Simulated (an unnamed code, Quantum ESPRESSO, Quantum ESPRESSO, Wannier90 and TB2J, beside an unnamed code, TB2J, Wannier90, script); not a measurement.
**TB2J couplings of MnAu against the force theorem without a model**

Aim: the exchange couplings of MnAu from a Wannier model by TB2J, checked against a sum over the plane-wave states themselves.

Main program and level: Quantum ESPRESSO, Wannier90 and TB2J, beside the unnamed code; PBEsol, plane waves, collinear spins.

This account leaves out most program logs.

In doubt: warnings of the run leave room for a lower electronic state (step 8), so energies may not be the lowest and differences between runs may mislead.

## (1) Set-up

The structure is tetragonal, space group P4/mmm (No. 123). Conventional cell: a = 3.189 Å, b = 3.189 Å, c = 3.310 Å, α = 90.00°, β = 90.00°, γ = 90.00°. Nearest to Mn lie 8 Au at 2.80 Å. Nearest to Au lie 8 Mn at 2.80 Å. Farther neighbours are not listed.

The cell is taken from the Materials Project. The cell comes from a database of computed structures and need not be a phase that has been made.

## (2) Self-consistent run

Isotropic couplings come from the two spin channels of a collinear state, so this run has no spin–orbit coupling. It also sets the energy scale for the windows.

Starting order: signs +− on the magnetic atoms.

The input, scf.in:

```
&control
  calculation = 'scf', prefix = 'w', outdir = './tmp', pseudo_dir = './pseudo'
/
&system
  ibrav = 0, nat = 4, ntyp = 3
  ecutwfc = 72
  occupations = 'smearing', smearing = 'fd', degauss = 0.003675
  nbnd = 55
  nspin = 2
  starting_magnetization(1) = 0.350
  starting_magnetization(2) = -0.350
/
&electrons
  conv_thr = 1e-09, mixing_beta = 0.4, mixing_mode = 'plain', electron_maxstep = 100
/
CELL_PARAMETERS angstrom
 6.37745000 0.00000000 0.00000000
 3.18872500 3.18872500 0.00000000
 0.00000000 0.00000000 3.30986300
ATOMIC_SPECIES
 Mn1 1.0 Mn.upf
 Mn2 1.0 Mn.upf
 Au 1.0 Au.upf
ATOMIC_POSITIONS crystal
 Mn1 0.00000000 0.50000000 0.50000000
 Mn2 0.50000000 0.50000000 0.50000000
 Au 0.00000000 0.00000000 0.00000000
 Au 0.50000000 0.00000000 0.00000000
K_POINTS automatic
 5 5 5 0 0 0
```

On the command line:

```sh
$ OMP_NUM_THREADS=1 mpirun -n 4 pw.x -nk 4 -in scf.in > scf.out
```

On 4 MPI ranks of AMD EPYC 9R14 (Zen 4), shared host.

This step gave:

```
Fermi energy           : 17.03 eV
magnetization          : 0 μB
absolute magnetization : 8.41 μB
```

Spin moment in the sphere by atom:

| atom | spin moment in the sphere (μB) |
| --- | --- |
| Mn1 | 3.97 |
| Mn2 | -3.97 |
| Au3 | 0.00 |
| Au4 | 0.00 |

The run ends antiferromagnetic, in the typed pattern.

## (3) States on the Wannier mesh

This interface needs every point of a uniform mesh, without symmetry, and many empty states for the outer window.

The input, nscf.in:

```
&control
  calculation = 'nscf', prefix = 'w', outdir = './tmp', pseudo_dir = './pseudo', verbosity = 'low'
/
&system
  ibrav = 0, nat = 4, ntyp = 3
  ecutwfc = 72
  occupations = 'smearing', smearing = 'fd', degauss = 0.003675
  nbnd = 90
  nspin = 2
  starting_magnetization(1) = 0.350
  starting_magnetization(2) = -0.350
  nosym = .true., noinv = .true.
/
&electrons
  conv_thr = 1e-09, mixing_beta = 0.4, mixing_mode = 'plain', electron_maxstep = 100, diago_full_acc = .true.
/
CELL_PARAMETERS angstrom
 6.37745000 0.00000000 0.00000000
 3.18872500 3.18872500 0.00000000
 0.00000000 0.00000000 3.30986300
ATOMIC_SPECIES
 Mn1 1.0 Mn.upf
 Mn2 1.0 Mn.upf
 Au 1.0 Au.upf
ATOMIC_POSITIONS crystal
 Mn1 0.00000000 0.50000000 0.50000000
 Mn2 0.50000000 0.50000000 0.50000000
 Au 0.00000000 0.00000000 0.00000000
 Au 0.50000000 0.00000000 0.00000000
K_POINTS crystal
64
 0.0000000000 0.0000000000 0.0000000000 0.01562500
 0.0000000000 0.0000000000 0.2500000000 0.01562500
 0.0000000000 0.0000000000 0.5000000000 0.01562500
 ... (the rest of the uniform mesh)
```

On the command line:

```sh
$ OMP_NUM_THREADS=1 mpirun -n 4 pw.x -nk 4 -in nscf.in > nscf.out
```

## (4) The interface to Wannier90, spin up

Overlaps and projections are written for Wannier90; the same call with spin_component = 'down' serves the other channel.

The input, pw2wan.in:

```
&inputpp
  outdir = './tmp', prefix = 'w', seedname = 'w_up'
  write_mmn = .true., write_amn = .true., spin_component = 'up'
/
```

On the command line:

```sh
$ OMP_NUM_THREADS=1 mpirun -n 4 pw2wannier90.x -in pw2wan.in > pw2wannier90_up.out
```

## (5) Wannier90, spin up

The subspace is chosen for smoothness across the zone with the frozen states kept; with no localisation steps the functions are the projections of the trial orbitals on that subspace.

The input, w_up.win:

```
num_wann = 36
num_bands = 74
exclude_bands = 1-16
dis_win_max = 56.77
dis_froz_max = 19.03
dis_num_iter = 200
dis_conv_tol = 1e-7
dis_mix_ratio = 0.8
num_iter = 0
conv_tol = 1e-6
conv_window = 4
num_print_cycles = 50
guiding_centres = true
write_hr = true
write_xyz = true
begin projections
f=0.000000,0.500000,0.500000:s;p;d
f=0.500000,0.500000,0.500000:s;p;d
f=0.000000,0.000000,0.000000:s;p;d
f=0.500000,0.000000,0.000000:s;p;d
end projections
begin unit_cell_cart
ang
 6.37745000 0.00000000 0.00000000
 3.18872500 3.18872500 0.00000000
 0.00000000 0.00000000 3.30986300
end unit_cell_cart
begin atoms_frac
Mn 0.00000000 0.50000000 0.50000000
Mn 0.50000000 0.50000000 0.50000000
Au 0.00000000 0.00000000 0.00000000
Au 0.50000000 0.00000000 0.00000000
end atoms_frac
mp_grid = 4 4 4
begin kpoints
 0.0000000000 0.0000000000 0.0000000000
 0.0000000000 0.0000000000 0.2500000000
 0.0000000000 0.0000000000 0.5000000000
 ... (the rest of the uniform mesh)
end kpoints
```

On the command line:

```sh
$ OMP_NUM_THREADS=1 mpirun -n 4 wannier90.x w_up > wannier90_up.out
```

Numbers from this step:

| Property | Result |
| --- | --- |
| gauge-invariant spread | 25.31 Å² |
| diagonal spread | 0 Å² |
| off-diagonal spread | 19.04 Å² |
| total spread | 44.34 Å² |

Interpolated by postw90 (geninterp) along a path through the zone, the model misses the run's bands near the Fermi energy by 8.9 meV r.m.s. (38 meV at most).

## (6) Wannier90, spin down

w_dn.win is the same file as w_up.win; the overlaps are those of the other spin channel.

On the command line:

```sh
$ OMP_NUM_THREADS=1 mpirun -n 4 wannier90.x w_dn > wannier90_dn.out
```

Hardware: 4 MPI ranks.

Read from the output:

```
gauge-invariant spread : 25.31 Å²
diagonal spread        : 0 Å²
off-diagonal spread    : 19.04 Å²
total spread           : 44.34 Å²
```

Interpolated by postw90 (geninterp) along a path through the zone, the model misses the run's bands near the Fermi energy by 8.9 meV r.m.s. (38 meV at most).

## (7) Couplings by TB2J, mesh 7×7×7

TB2J builds Green's functions from the two spin models and rotates the on-site exchange splitting of each magnetic atom.

On the command line:

```sh
$ OMP_NUM_THREADS=1 wann2J.py --posfile POSCAR --efermi 17.0269 --kmesh 7 7 7 --elements Mn --prefix_up w_up --prefix_down w_dn --emin -10.3 --nz 60 --rcut 8 --np 1 --output_path TB2J_results > tb2j.out
```

exchange.out, its first lines:

```text
==========================================================================================
Information:
Exchange parameters generated by TB2J 0.9.22
 Input from collinear Wannier90 data.
 Tight binding data from ./.
 Prefix of wannier function files:w_up and w_dn.
Warning: Please check if the noise level of Wannier function Hamiltonian to make sure it is much smaller than the exchange values.

Wannier90 WS interpolation: global ndegen Wigner-Seitz weights (scheme 1).

==========================================================================================
Cell (Angstrom):
6.37745000  0.00000000  0.00000000
3.18872500  3.18872500  0.00000000
0.00000000  0.00000000  3.30986300

==========================================================================================
Atoms:
(Note: charge and magmoms only count the wannier functions.)
Atom number        x             y             z       w_charge  w_magmom
Mn1             1.59436250    1.59436250    1.65493150    6.8565    4.1576
Mn2             4.78308750    1.59436250    1.65493150    6.8571   -4.1574
Au1             0.00000000    0.00000000    0.00000000   11.1658    0.0003
Au2             3.18872500    0.00000000    0.00000000   11.1638    0.0004
Total                                                    36.0433    0.0008

==========================================================================================
Orbitals used in decomposition:
The name of the orbitals for the decomposition:
Mn1 : ['orb_1', 'orb_2', 'orb_3', 'orb_4', 'orb_5', 'orb_6', 'orb_7', 'orb_8', 'orb_9']
Mn2 : ['orb_1', 'orb_2', 'orb_3', 'orb_4', 'orb_5', 'orb_6', 'orb_7', 'orb_8', 'orb_9']

==========================================================================================
Exchange:
    i      j          R        J_iso(meV)          vector          distance(A)
----------------------------------------------------------------------------------------
   Mn1   Mn2   ( -1,   1,   0)  2.0214   (-0.000,  3.189,  0.000)  3.189
J_iso:  2.0214
Combined J tensor (meV) [J = Jiso*I + DMI_antisymmetric + Jani_symmetric]:
[[2.021 0.    0.   ]
 [0.    2.021 0.   ]
 [0.    0.    2.021]]
----------------------------------------------------------------------------------------
   Mn1   Mn2   (  0,   0,   0)  2.0177   ( 3.189,  0.000,  0.000)  3.189
J_iso:  2.0177
Combined J tensor (meV) [J = Jiso*I + DMI_antisymmetric + Jani_symmetric]:
[[2.018 0.    0.   ]
 [0.    2.018 0.   ]
 [0.    0.    2.018]]
----------------------------------------------------------------------------------------
   Mn2   Mn1   (  0,   0,   0)  2.0177   (-3.189,  0.000,  0.000)  3.189
J_iso:  2.0177
Combined J tensor (meV) [J = Jiso*I + DMI_antisymmetric + Jani_symmetric]:
[[2.018 0.    0.   ]
 [0.    2.018 0.   ]
 [0.    0.    2.018]]
----------------------------------------------------------------------------------------
   Mn2   Mn1   (  0,   1,   0)  1.9829   ( 0.000,  3.189,  0.000)  3.189
J_iso:  1.9829
Combined J tensor (meV) [J = Jiso*I + DMI_antisymmetric + Jani_symmetric]:
```

## (8) The force theorem without a model

The same theorem can be summed over the plane-wave states with the whole exchange field, which needs no model and serves as the reference.

The input, input.yaml:

```yaml
crystal:
  lattice:
    - [6.37745, 0.0, 0.0]
    - [3.188725, 3.188725, 0.0]
    - [0.0, 0.0, 3.309863]
  atoms:
    - { symbol: Mn, position: [0.0, 0.5, 0.5], spin: 3.5 }
    - { symbol: Mn, position: [0.5, 0.5, 0.5], spin: -3.5 }
    - { symbol: Au, position: [0.0, 0.0, 0.0] }
    - { symbol: Au, position: [0.5, 0.0, 0.0] }
magnetization:
  spin_polarized: true
kpoints:
  mp_grid: { grid: [5, 5, 5] }
scf:
  occupations: { method: fermi_dirac, width: 0.1 }
  max_iter: 120
hamiltonian:
  xc: pbesol
output:
  eigenstates:
    nscf_kmesh: { grid: [8, 8, 8] }
    top_band: c102
    exchange_couplings: { magnetic: [{ species: Mn }], moments: rigid }
```

On the command line:

```sh
$ dft run input.yaml --threads 4 --pin off --max-ram 8192MiB --backend cpu --events-out ev --progress --plain --runs-dir out
```

Run time: 26 s. Hardware: 4 threads; peak memory 1 GiB; 98 s of CPU time.

Both sets by shell (meV; means, or a range where the pairs of a shell differ clearly):

| pair | distance (Å) | pairs | TB2J | without a model |
| --- | --- | --- | --- | --- |
| Mn-Mn opposed | 3.189 | 8 | 2.00 | 8.04 |
| Mn-Mn | 3.310 | 4 | 23.9 | 27.7 |
| Mn-Mn | 4.510 | 8 | -4.08 to -3.17 | -0.441 |
| Mn-Mn opposed | 4.596 | 16 | -0.180 to -0.144 | 2.08 |
| Mn-Mn | 5.594 | 16 | -13.6 | -15.4 |
| Mn-Mn | 6.377 | 8 | 0.282 | 0.0977 |
| Mn-Mn | 6.620 | 4 | 0.328 | 0.780 |
| Mn-Mn opposed | 7.130 | 16 | 0.231 to 0.544 | 0.201 |

## (9) Summary of results

| Quantity | Value |
| --- | --- |
| J of Mn-Mn at 3.310 Å, TB2J (E = −Σ J e·e, ordered pairs) | 23.9 meV |
| J of Mn-Mn at 3.310 Å, without a model | 27.7 meV |
| r.m.s. difference over the listed pairs | 28 % of the reference |

**Reading.** For the strongest shell of the reference, Mn-Mn at 3.310 Å, TB2J gives 23.9 meV and the sum without a model 27.7 meV; over all listed pairs the two differ by 28 % of the reference (r.m.s.). The TB2J set misses by more than a quarter, so it isn't confirmed. TB2J takes the on-site part of the exchange splitting and leaves out spin-dependent hoppings, so its couplings hang on the Wannier functions; known faults of TB2J with misplaced Wannier centres can add to a miss. The reference is free of that choice, but its convergence in the mesh wasn't tested. Potentials (norm-conserving and PAW), meshes and smearings (0.05 and 0.1 eV) differ too, and the largest site moments are 3.97 and 3.93 μB. Summed over the listed shells with the signs of this state, the reference couplings are negative, so they speak against it. Both rotate rigid moments at a frozen potential, which can miss size and sign. The typed state was kept; it was not shown to be the lowest, and a real sample may order otherwise.

[Logs and program files are shortened in this print: banners, set-up blocks, solver, clock and traceback lines can be left out without a mark of their own.]

[Logs are printed without paths, hosts, clocks, repeated set-up lines and the standing remarks that a program may print on its own settings, such as how far it seeks lower states.]

[Hosts, paths, dates, database ids (printed as entryN), source tags and the programs' standing remarks are cut or masked in the printed files.]

[Where a cell is said to come from a database of computed structures, the database is the Materials Project.]

[Lattice constants of own cells that a recipe calls measured were typed without a cited source.]

[This study's Quantum ESPRESSO runs used version 7.5.]
